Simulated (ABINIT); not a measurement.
## Si3N4 (Fd-3m): changed settings of a GW run in ABINIT

A base run on Si3N4 (Fd-3m), then changed inputs.

Method: PBE and many-body steps on it, plane waves, in ABINIT 10.8.3.

## (1) Set-up

It takes space group Fd-3m (No. 227, cubic). The conventional cell has a = 7.787 Å, b = 7.787 Å, c = 7.787 Å, α = 90.00°, β = 90.00°, γ = 90.00°. Nearest to Si lie 6 N at 1.89 Å. Si has 4 N at 1.79 Å nearest. N has 4 Si at 1.79 to 1.89 Å nearest. Farther neighbours and most contacts between anions are not listed.

The cell and positions are those that the Materials Project relaxed with its own functionals (PBE, PBE+U or r2SCAN), kept fixed. This is not the form that Si3N4 usually takes at ambient conditions.

## (2) Screening, 4×4×4 mesh, 104 bands, screening to 108.8 eV

This step: ABINIT 10.8.3; RPA screening on PBE, plane waves, norm-conserving pseudopotentials.

The RPA dielectric matrix is built and inverted for each q.

run.abi

```
acell 3*1.0 Angstrom
rprim 
  -0.000000000000 3.893718000000 3.893718000000
  3.893718000000 0.000000000000 3.893718000000
  3.893718000000 3.893718000000 -0.000000000000
ntypat 2
znucl 14 7
natom 14
typat 1 1 1 1 1 1 2 2 2 2 2 2 2 2
xred 
  0.125000000000 0.125000000000 0.625000000000
  0.125000000000 0.625000000000 0.125000000000
  0.625000000000 0.125000000000 0.125000000000
  0.125000000000 0.125000000000 0.125000000000
  0.750000000000 0.750000000000 0.750000000000
  0.500000000000 0.500000000000 0.500000000000
  0.367563000000 0.367563000000 0.367563000000
  0.352689000000 0.882437000000 0.882437000000
  0.882437000000 0.882437000000 0.352689000000
  0.882437000000 0.352689000000 0.882437000000
  0.367563000000 0.367563000000 0.897311000000
  0.367563000000 0.897311000000 0.367563000000
  0.882437000000 0.882437000000 0.882437000000
  0.897311000000 0.367563000000 0.367563000000
pp_dirpath "pseudos"
pseudos "Si.upf, N.upf"
ecut 36
ngkpt 4 4 4
nshiftk 1
shiftk 0 0 0
kptopt 1
chksymbreak 0
istwfk *1
occopt 1
irdwfk 1
optdriver 3
nband 104
ecuteps 4
inclvkb 2
awtr 1
symchi 1
indata_prefix "in"
outdata_prefix "out"
tmpdata_prefix "tmp"
```

Command:

```bash
OMP_NUM_THREADS=1 mpirun -n 4 abinit run.abi > log
```

Output:

```text
.Version 10.8.3 of ABINIT. v10.8.2 released Aug 2026.

 Symmetries : space group Fd -3 m (#227); Bravais cF (face-center cubic)
[... echo of the input left out ...]
== DATASET  1 ==================================================================
-   mpi_nproc: 4, omp_nthreads: 1 (-1 if OMP is not activated)

--- !DatasetInfo
iteration_state: {dtset: 1, }
dimensions: {natom: 14, nkpt: 8, mband: 104, nsppol: 1, nspinor: 1, nspden: 1, mpw: 8242, }
cutoff_energies: {ecut:  36.0, pawecutdg:  -1.0, }
electrons: {nelect:   6.40000000E+01, charge:   0.00000000E+00, occopt:   1.00000000E+00, tsmear:   1.00000000E-02, }

 SCREENING: Calculation of the susceptibility and dielectric matrices

 Based on a program developped by R.W. Godby, V. Olevano, G. Onida, and L. Reining.
 Incorporated in ABINIT by V. Olevano, G.-M. Rignanese, and M. Torrent.
.Using double precision arithmetic ; gwpc =  8

[... cell and pseudopotentials left out ...]
--------------------------------------------------------------------------------

 ==== K-mesh for the wavefunctions ====
 Number of points in the irreducible wedge :     8
[... list of points left out ...]
 Together with 48 symmetry operations and time-reversal symmetry
 yields    64 points in the full Brillouin Zone.

 ==== Q-mesh for the screening function ====
 Number of points in the irreducible wedge :     8
[... list of points left out ...]
 Together with 48 symmetry operations and time-reversal symmetry
 yields    64 points in the full Brillouin Zone.

 setmesh: FFT mesh size selected  =    40x   40x   40
          total number of points  =        64000

 vcoul_init : cutoff-mode = AUXILIARY_FUNCTION
 q-points for optical limit:   1
     1)      0.000010    0.000020    0.000030

- screening: taking advantage of time-reversal symmetry
- Maximum band index for partially occupied states nbvw = 32
- Remaining bands to be divided among processors   nbcw = 72
- Number of bands treated by each node ~18

 Number of electrons calculated from density =   64.0000; Expected =   64.0000
 average of density, n =  0.080327
 r_s =    1.4378
 omega_plasma =   27.3392 [eV]

 calculating chi0 at frequencies [eV] :
  1    0.000000E+00    0.000000E+00
  2    0.000000E+00    2.733918E+01

--------------------------------------------------------------------------------
  q-point number  1        q = ( 0.000000, 0.000000, 0.000000) [r.l.u.]
--------------------------------------------------------------------------------
[... chi0 elements left out ...]
 For q-point:  0.000010 0.000020 0.000030
  dielectric constant =   5.0558
  dielectric constant without local fields =   5.3877

  Average fulfillment of the sum rule on Im[epsilon] for q-point    1 :     43.89  [%]
[... wings left out ...]
  q-point number  2        q = ( 0.250000, 0.000000, 0.000000) [r.l.u.]
--------------------------------------------------------------------------------
[... chi0 elements left out ...]
  Average fulfillment of the sum rule on Im[epsilon] for q-point    2 :     60.10  [%]

 [... 6 further q-points ...]
```

It took 2.5 min on 4 MPI ranks of Arm Neoverse V2, shared host; peak memory 2.7 GiB.

This step gave:

```yaml
eps_infinity_with_local_fields_on_this_mesh_along_the_program_s_q_direction: 5.056
the_same_without_local_fields: 5.388
plasma_frequency: 27.34 eV
plane_waves_in_the_screening_matrix: 307
```

Local fields lower ε∞ by 6 %.

## (3) Base

The self-energy is evaluated for the states that the input lists, and the levels follow from it, in one-shot runs by the linearised quasiparticle equation.

This step: G0W0 on PBE, plane waves, norm-conserving pseudopotentials.

Edit run.abi of step 2 so:

```diff
@@ -35,8 +35,17 @@
 irdwfk 1
-optdriver 3
+optdriver 4
 nband 104
+gwcalctyp 0
+ecutsigx 36
+symsigma 1
+nkptgw 2
+kptgw 
+  -0.2500000000 0.2500000000 0.0000000000
+  0.0000000000 0.0000000000 0.0000000000
+bdgw 
+  31 34
+  30 35
 ecuteps 4
-inclvkb 2
-awtr 1
-symchi 1
+irdscr 1
+ppmodel 1
 indata_prefix "in"
```

Output:

```text
.Version 10.8.3 of ABINIT. v10.8.2 released Aug 2026.

 Symmetries : space group Fd -3 m (#227); Bravais cF (face-center cubic)
[... echo of the input left out ...]
== DATASET  1 ==================================================================
-   mpi_nproc: 4, omp_nthreads: 1 (-1 if OMP is not activated)

--- !DatasetInfo
iteration_state: {dtset: 1, }
dimensions: {natom: 14, nkpt: 8, mband: 104, nsppol: 1, nspinor: 1, nspden: 1, mpw: 8242, }
cutoff_energies: {ecut:  36.0, pawecutdg:  -1.0, }
electrons: {nelect:   6.40000000E+01, charge:   0.00000000E+00, occopt:   1.00000000E+00, tsmear:   1.00000000E-02, }

 SIGMA: Calculation of the GW corrections

 Based on a program developped by R.W. Godby, V. Olevano, G. Onida, and L. Reining.
 Incorporated in ABINIT by V. Olevano, G.-M. Rignanese, and M. Torrent.
.Using double precision arithmetic ; gwpc =  8

[... cell and pseudopotentials left out ...]
--------------------------------------------------------------------------------

 ==== K-mesh for the wavefunctions ====
 Number of points in the irreducible wedge :     8
[... list of points left out ...]
 Together with 48 symmetry operations and time-reversal symmetry
 yields    64 points in the full Brillouin Zone.

 ==== Q-mesh for screening function ====
 Number of points in the irreducible wedge :     8
[... list of points left out ...]
 Together with 48 symmetry operations and time-reversal symmetry
 yields    64 points in the full Brillouin Zone.

 vcoul_init : cutoff-mode = AUXILIARY_FUNCTION
 q-points for optical limit:   1
     1)      0.000010    0.000020    0.000030
 setmesh: FFT mesh size selected  =    60x   60x   60
          total number of points  =       216000

 Number of electrons calculated from density =   64.0000; Expected =   64.0000
 average of density, n =  0.080327
 r_s =    1.4378
 omega_plasma =   27.3392 [eV]

 === KS Band Gaps ===
  >>>> For spin  1
   Minimum direct gap =   3.4065 [eV], located at k-point      :   0.0000  0.0000  0.0000
   Fundamental gap    =   3.3982 [eV], Top of valence bands at :  -0.2500  0.2500  0.0000
                                       Bottom of conduction at :   0.0000  0.0000  0.0000
 SIGMA fundamental parameters:
 PLASMON POLE MODEL  1
 number of plane-waves for SigmaX                 8099
 number of plane-waves for SigmaC and W            307
 number of plane-waves for wavefunctions          8099
 number of bands                                   104
 number of independent spin polarizations            1
 number of spinorial components                      1
 number of k-points in IBZ                           8
 number of q-points in IBZ                           8
 number of symmetry operations                      48
 number of k-points in BZ                           64
 number of q-points in BZ                           64
 number of frequencies for dSigma/dE                 9
 frequency step for dSigma/dE [eV]                0.25
 number of omega for Sigma on real axis              0
 max omega for Sigma on real axis  [eV]           0.00
 zcut for avoiding poles [eV]                     0.10

 EPSILON^-1 parameters (SCR file):
 dimension of the eps^-1 matrix on file            307
 dimension of the eps^-1 matrix used               307
 number of plane-waves for wavefunctions          8099
 number of bands                                   104
 number of q-points in IBZ                           8
 number of frequencies                               2
 number of real frequencies                          1
 number of imag frequencies                          1

 matrix elements of self-energy operator (all in [eV])

 Perturbative Calculation

--- !SelfEnergy_ee
iteration_state: {dtset: 1, }
kpoint     : [  -0.250,    0.250,    0.000, ]
spin       : 1
KS_gap     :    5.115
QP_gap     :    6.215
Delta_QP_KS:    1.101
data: !SigmaeeData |
     Band     E0 <VxcDFT>   SigX SigC(E0)      Z dSigC/dE  Sig(E)    E-E0       E
       31   6.775 -16.875 -20.847   3.957   0.811  -0.233 -16.887  -0.012   6.763
       32   7.618 -17.761 -21.506   3.921   0.812  -0.231 -17.618   0.143   7.761
       33  12.732 -11.639  -6.570  -3.591   0.841  -0.188 -10.395   1.244  13.976
       34  13.235 -12.251  -7.001  -3.626   0.837  -0.195 -10.892   1.359  14.594

--- !SelfEnergy_ee
iteration_state: {dtset: 1, }
kpoint     : [   0.000,    0.000,    0.000, ]
spin       : 1
KS_gap     :    3.406
QP_gap     :    4.407
Delta_QP_KS:    1.000
data: !SigmaeeData |
     Band     E0 <VxcDFT>   SigX SigC(E0)      Z dSigC/dE  Sig(E)    E-E0       E
       30   7.609 -17.688 -21.460   3.902   0.813  -0.230 -17.582   0.106   7.716
       31   7.609 -17.688 -21.460   3.902   0.813  -0.230 -17.582   0.106   7.716
       32   7.609 -17.688 -21.460   3.902   0.813  -0.230 -17.582   0.106   7.716
       33  11.016 -11.369  -6.697  -3.362   0.844  -0.184 -10.263   1.107  12.122
       34  11.016 -11.369  -6.697  -3.362   0.844  -0.184 -10.263   1.107  12.122
       35  11.016 -11.369  -6.697  -3.362   0.844  -0.184 -10.263   1.107  12.122

== END DATASET(S) ==============================================================
================================================================================

 -outvars: echo values of variables after computation  --------
           etotal      0.0000000000E+00
            nband         104
             nkpt           8
          spgroup         227
 [... the other variables as echoed above ...]

 Calculation completed.
```

Wall time 24 s (4 MPI ranks); peak memory 2.2 GiB; 93 s of CPU time.

Numbers from this step:

* G0W0 gap on the points computed: 4.361 eV
* starting gap on the mesh: 3.398 eV
* k of the valence top: -0.25, 0.25, 0
* k of the conduction bottom: 0, 0, 0
* Z at the valence top: 0.812
* Z at the conduction bottom: 0.844
* least direct G0W0 gap on the computed points: 4.406 eV

The gap on the mesh goes from 3.40 eV to 4.36 eV, a correction of +0.96 eV.

## (4) Fewer bands in the self-energy

Edit run.abi of step 3 so:

```diff
@@ -36,3 +36,3 @@
 optdriver 4
-nband 104
+nband 52
 gwcalctyp 0
```

Output:

```text
.Version 10.8.3 of ABINIT. v10.8.2 released Aug 2026.

 Symmetries : space group Fd -3 m (#227); Bravais cF (face-center cubic)
[... echo of the input left out ...]
== DATASET  1 ==================================================================
-   mpi_nproc: 4, omp_nthreads: 1 (-1 if OMP is not activated)

--- !DatasetInfo
iteration_state: {dtset: 1, }
dimensions: {natom: 14, nkpt: 8, mband: 52, nsppol: 1, nspinor: 1, nspden: 1, mpw: 8242, }
cutoff_energies: {ecut:  36.0, pawecutdg:  -1.0, }
electrons: {nelect:   6.40000000E+01, charge:   0.00000000E+00, occopt:   1.00000000E+00, tsmear:   1.00000000E-02, }

 SIGMA: Calculation of the GW corrections

 Based on a program developped by R.W. Godby, V. Olevano, G. Onida, and L. Reining.
 Incorporated in ABINIT by V. Olevano, G.-M. Rignanese, and M. Torrent.
.Using double precision arithmetic ; gwpc =  8

[... cell and pseudopotentials left out ...]
--------------------------------------------------------------------------------

 ==== K-mesh for the wavefunctions ====
 Number of points in the irreducible wedge :     8
[... list of points left out ...]
 Together with 48 symmetry operations and time-reversal symmetry
 yields    64 points in the full Brillouin Zone.

 ==== Q-mesh for screening function ====
 Number of points in the irreducible wedge :     8
[... list of points left out ...]
 Together with 48 symmetry operations and time-reversal symmetry
 yields    64 points in the full Brillouin Zone.

 vcoul_init : cutoff-mode = AUXILIARY_FUNCTION
 q-points for optical limit:   1
     1)      0.000010    0.000020    0.000030
 setmesh: FFT mesh size selected  =    60x   60x   60
          total number of points  =       216000

 Number of electrons calculated from density =   64.0000; Expected =   64.0000
[...]
number of omega for Sigma on real axis              0
 max omega for Sigma on real axis  [eV]           0.00
 zcut for avoiding poles [eV]                     0.10

 EPSILON^-1 parameters (SCR file):
 dimension of the eps^-1 matrix on file            307
 dimension of the eps^-1 matrix used               307
 number of plane-waves for wavefunctions          8099
 number of bands                                   104
 number of q-points in IBZ                           8
 number of frequencies                               2
 number of real frequencies                          1
 number of imag frequencies                          1

 matrix elements of self-energy operator (all in [eV])

 Perturbative Calculation

--- !SelfEnergy_ee
iteration_state: {dtset: 1, }
kpoint     : [  -0.250,    0.250,    0.000, ]
spin       : 1
KS_gap     :    5.115
QP_gap     :    6.358
Delta_QP_KS:    1.243
data: !SigmaeeData |
     Band     E0 <VxcDFT>   SigX SigC(E0)      Z dSigC/dE  Sig(E)    E-E0       E
       31   6.775 -16.875 -20.847   4.851   0.824  -0.214 -16.150   0.724   7.499
       32   7.618 -17.761 -21.506   4.889   0.826  -0.210 -16.816   0.945   8.562
       33  12.732 -11.639  -6.570  -2.527   0.861  -0.162  -9.450   2.188  14.921
[...]
--- !SelfEnergy_ee
iteration_state: {dtset: 1, }
kpoint     : [   0.000,    0.000,    0.000, ]
spin       : 1
KS_gap     :    3.406
QP_gap     :    4.397
Delta_QP_KS:    0.991
data: !SigmaeeData |
     Band     E0 <VxcDFT>   SigX SigC(E0)      Z dSigC/dE  Sig(E)    E-E0       E
[...]
34  11.016 -11.369  -6.697  -2.460   0.860  -0.162  -9.466   1.904  12.919
       35  11.016 -11.369  -6.697  -2.460   0.860  -0.162  -9.466   1.904  12.919

== END DATASET(S) ==============================================================
================================================================================

 -outvars: echo values of variables after computation  --------
           etotal      0.0000000000E+00
            nband          52
             nkpt           8
          spgroup         227
 [... the other variables as echoed above ...]

 Calculation completed.
```

Wall time 15 s (4 MPI ranks); peak memory 2.1 GiB; 61 s of CPU time.

Numbers from this step:

```yaml
g0w0_gap_on_the_points_computed: 4.357 eV
starting_gap_on_the_mesh: 3.398 eV
k_of_the_valence_top: -0.25, 0.25, 0
k_of_the_conduction_bottom: 0, 0, 0
z_at_the_valence_top: 0.826
z_at_the_conduction_bottom: 0.86
least_direct_g0w0_gap_on_the_computed_points: 4.397 eV
```

## (5) Scissors in G

Edit run.abi of step 4 so:

```diff
@@ -36,3 +36,3 @@
 optdriver 4
-nband 52
+nband 104
 gwcalctyp 0
@@ -50,2 +50,3 @@
 ppmodel 1
+mbpt_sciss 1.0 eV
 indata_prefix "in"
```

Output:

```text
.Version 10.8.3 of ABINIT. v10.8.2 released Aug 2026.

 Symmetries : space group Fd -3 m (#227); Bravais cF (face-center cubic)
[... echo of the input left out ...]
== DATASET  1 ==================================================================
-   mpi_nproc: 4, omp_nthreads: 1 (-1 if OMP is not activated)

--- !DatasetInfo
iteration_state: {dtset: 1, }
dimensions: {natom: 14, nkpt: 8, mband: 104, nsppol: 1, nspinor: 1, nspden: 1, mpw: 8242, }
cutoff_energies: {ecut:  36.0, pawecutdg:  -1.0, }
electrons: {nelect:   6.40000000E+01, charge:   0.00000000E+00, occopt:   1.00000000E+00, tsmear:   1.00000000E-02, }

 SIGMA: Calculation of the GW corrections

 Based on a program developped by R.W. Godby, V. Olevano, G. Onida, and L. Reining.
 Incorporated in ABINIT by V. Olevano, G.-M. Rignanese, and M. Torrent.
.Using double precision arithmetic ; gwpc =  8

[... cell and pseudopotentials left out ...]
--------------------------------------------------------------------------------

 ==== K-mesh for the wavefunctions ====
 Number of points in the irreducible wedge :     8
[... list of points left out ...]
 Together with 48 symmetry operations and time-reversal symmetry
 yields    64 points in the full Brillouin Zone.

 ==== Q-mesh for screening function ====
 Number of points in the irreducible wedge :     8
[... list of points left out ...]
 Together with 48 symmetry operations and time-reversal symmetry
 yields    64 points in the full Brillouin Zone.

 vcoul_init : cutoff-mode = AUXILIARY_FUNCTION
 q-points for optical limit:   1
     1)      0.000010    0.000020    0.000030
 setmesh: FFT mesh size selected  =    60x   60x   60
          total number of points  =       216000

 Number of electrons calculated from density =   64.0000; Expected =   64.0000
[...]
max omega for Sigma on real axis  [eV]           0.00
 zcut for avoiding poles [eV]                     0.10
 scissor energy [eV]                              1.00

 EPSILON^-1 parameters (SCR file):
 dimension of the eps^-1 matrix on file            307
 dimension of the eps^-1 matrix used               307
 number of plane-waves for wavefunctions          8099
 number of bands                                   104
 number of q-points in IBZ                           8
 number of frequencies                               2
 number of real frequencies                          1
 number of imag frequencies                          1

 matrix elements of self-energy operator (all in [eV])

 Perturbative Calculation

--- !SelfEnergy_ee
iteration_state: {dtset: 1, }
kpoint     : [  -0.250,    0.250,    0.000, ]
spin       : 1
KS_gap     :    5.115
QP_gap     :    6.320
Delta_QP_KS:    1.205
data: !SigmaeeData |
     Band     E0 <VxcDFT>   SigX SigC(E0)      Z dSigC/dE  Sig(E)    E-E0       E
       31   6.775 -16.875 -20.847   3.993   0.812  -0.231 -16.858   0.017   6.792
       32   7.618 -17.761 -21.506   3.959   0.814  -0.229 -17.587   0.174   7.792
       33  12.732 -11.639  -6.570  -3.619   0.843  -0.187 -10.260   1.379  14.112
[...]
--- !SelfEnergy_ee
iteration_state: {dtset: 1, }
kpoint     : [   0.000,    0.000,    0.000, ]
spin       : 1
KS_gap     :    3.406
QP_gap     :    4.505
Delta_QP_KS:    1.098
data: !SigmaeeData |
     Band     E0 <VxcDFT>   SigX SigC(E0)      Z dSigC/dE  Sig(E)    E-E0       E
[...]
34  11.016 -11.369  -6.697  -3.394   0.846  -0.182 -10.134   1.236  12.252
       35  11.016 -11.369  -6.697  -3.394   0.846  -0.182 -10.134   1.236  12.252

== END DATASET(S) ==============================================================
================================================================================

 -outvars: echo values of variables after computation  --------
           etotal      0.0000000000E+00
            nband         104
             nkpt           8
          spgroup         227
 [... the other variables as echoed above ...]

 Calculation completed.
```

It took 24 s on 4 MPI ranks; peak memory 2.2 GiB; 94 s of CPU time.

Numbers from this step:

```yaml
g0w0_gap_on_the_points_computed: 4.460 eV
starting_gap_on_the_mesh: 3.398 eV
k_of_the_valence_top: -0.25, 0.25, 0
k_of_the_conduction_bottom: 0, 0, 0
z_at_the_valence_top: 0.814
z_at_the_conduction_bottom: 0.846
least_direct_g0w0_gap_on_the_computed_points: 4.505 eV
```

(Continued in part 2 of 2.)

[Paths, hosts, dates, memory and timing lines, banners, echoed tables and standing remarks are left out of the program output.]

[Logs are printed without paths, hosts, clocks, repeated set-up lines and the standing remarks that a program may print on its own settings, such as how far it seeks lower states.]

[Runs of the session that timed out or met a known fault of the program may be left out.]

[Hosts, paths, dates, database ids (printed as entryN), source tags and the programs' standing remarks are cut or masked in the printed files.]

[G0W0 gaps are taken among the corrected bands and points alone; a level outside them can change the order at an edge.]

[Where the unnamed code stands beside ABINIT at settings called matched, ABINIT's density can come from a denser mesh and the files from another edition; pairs whose starting gaps differed by over 0.03 eV were left out, so agreement reads better than it is.]
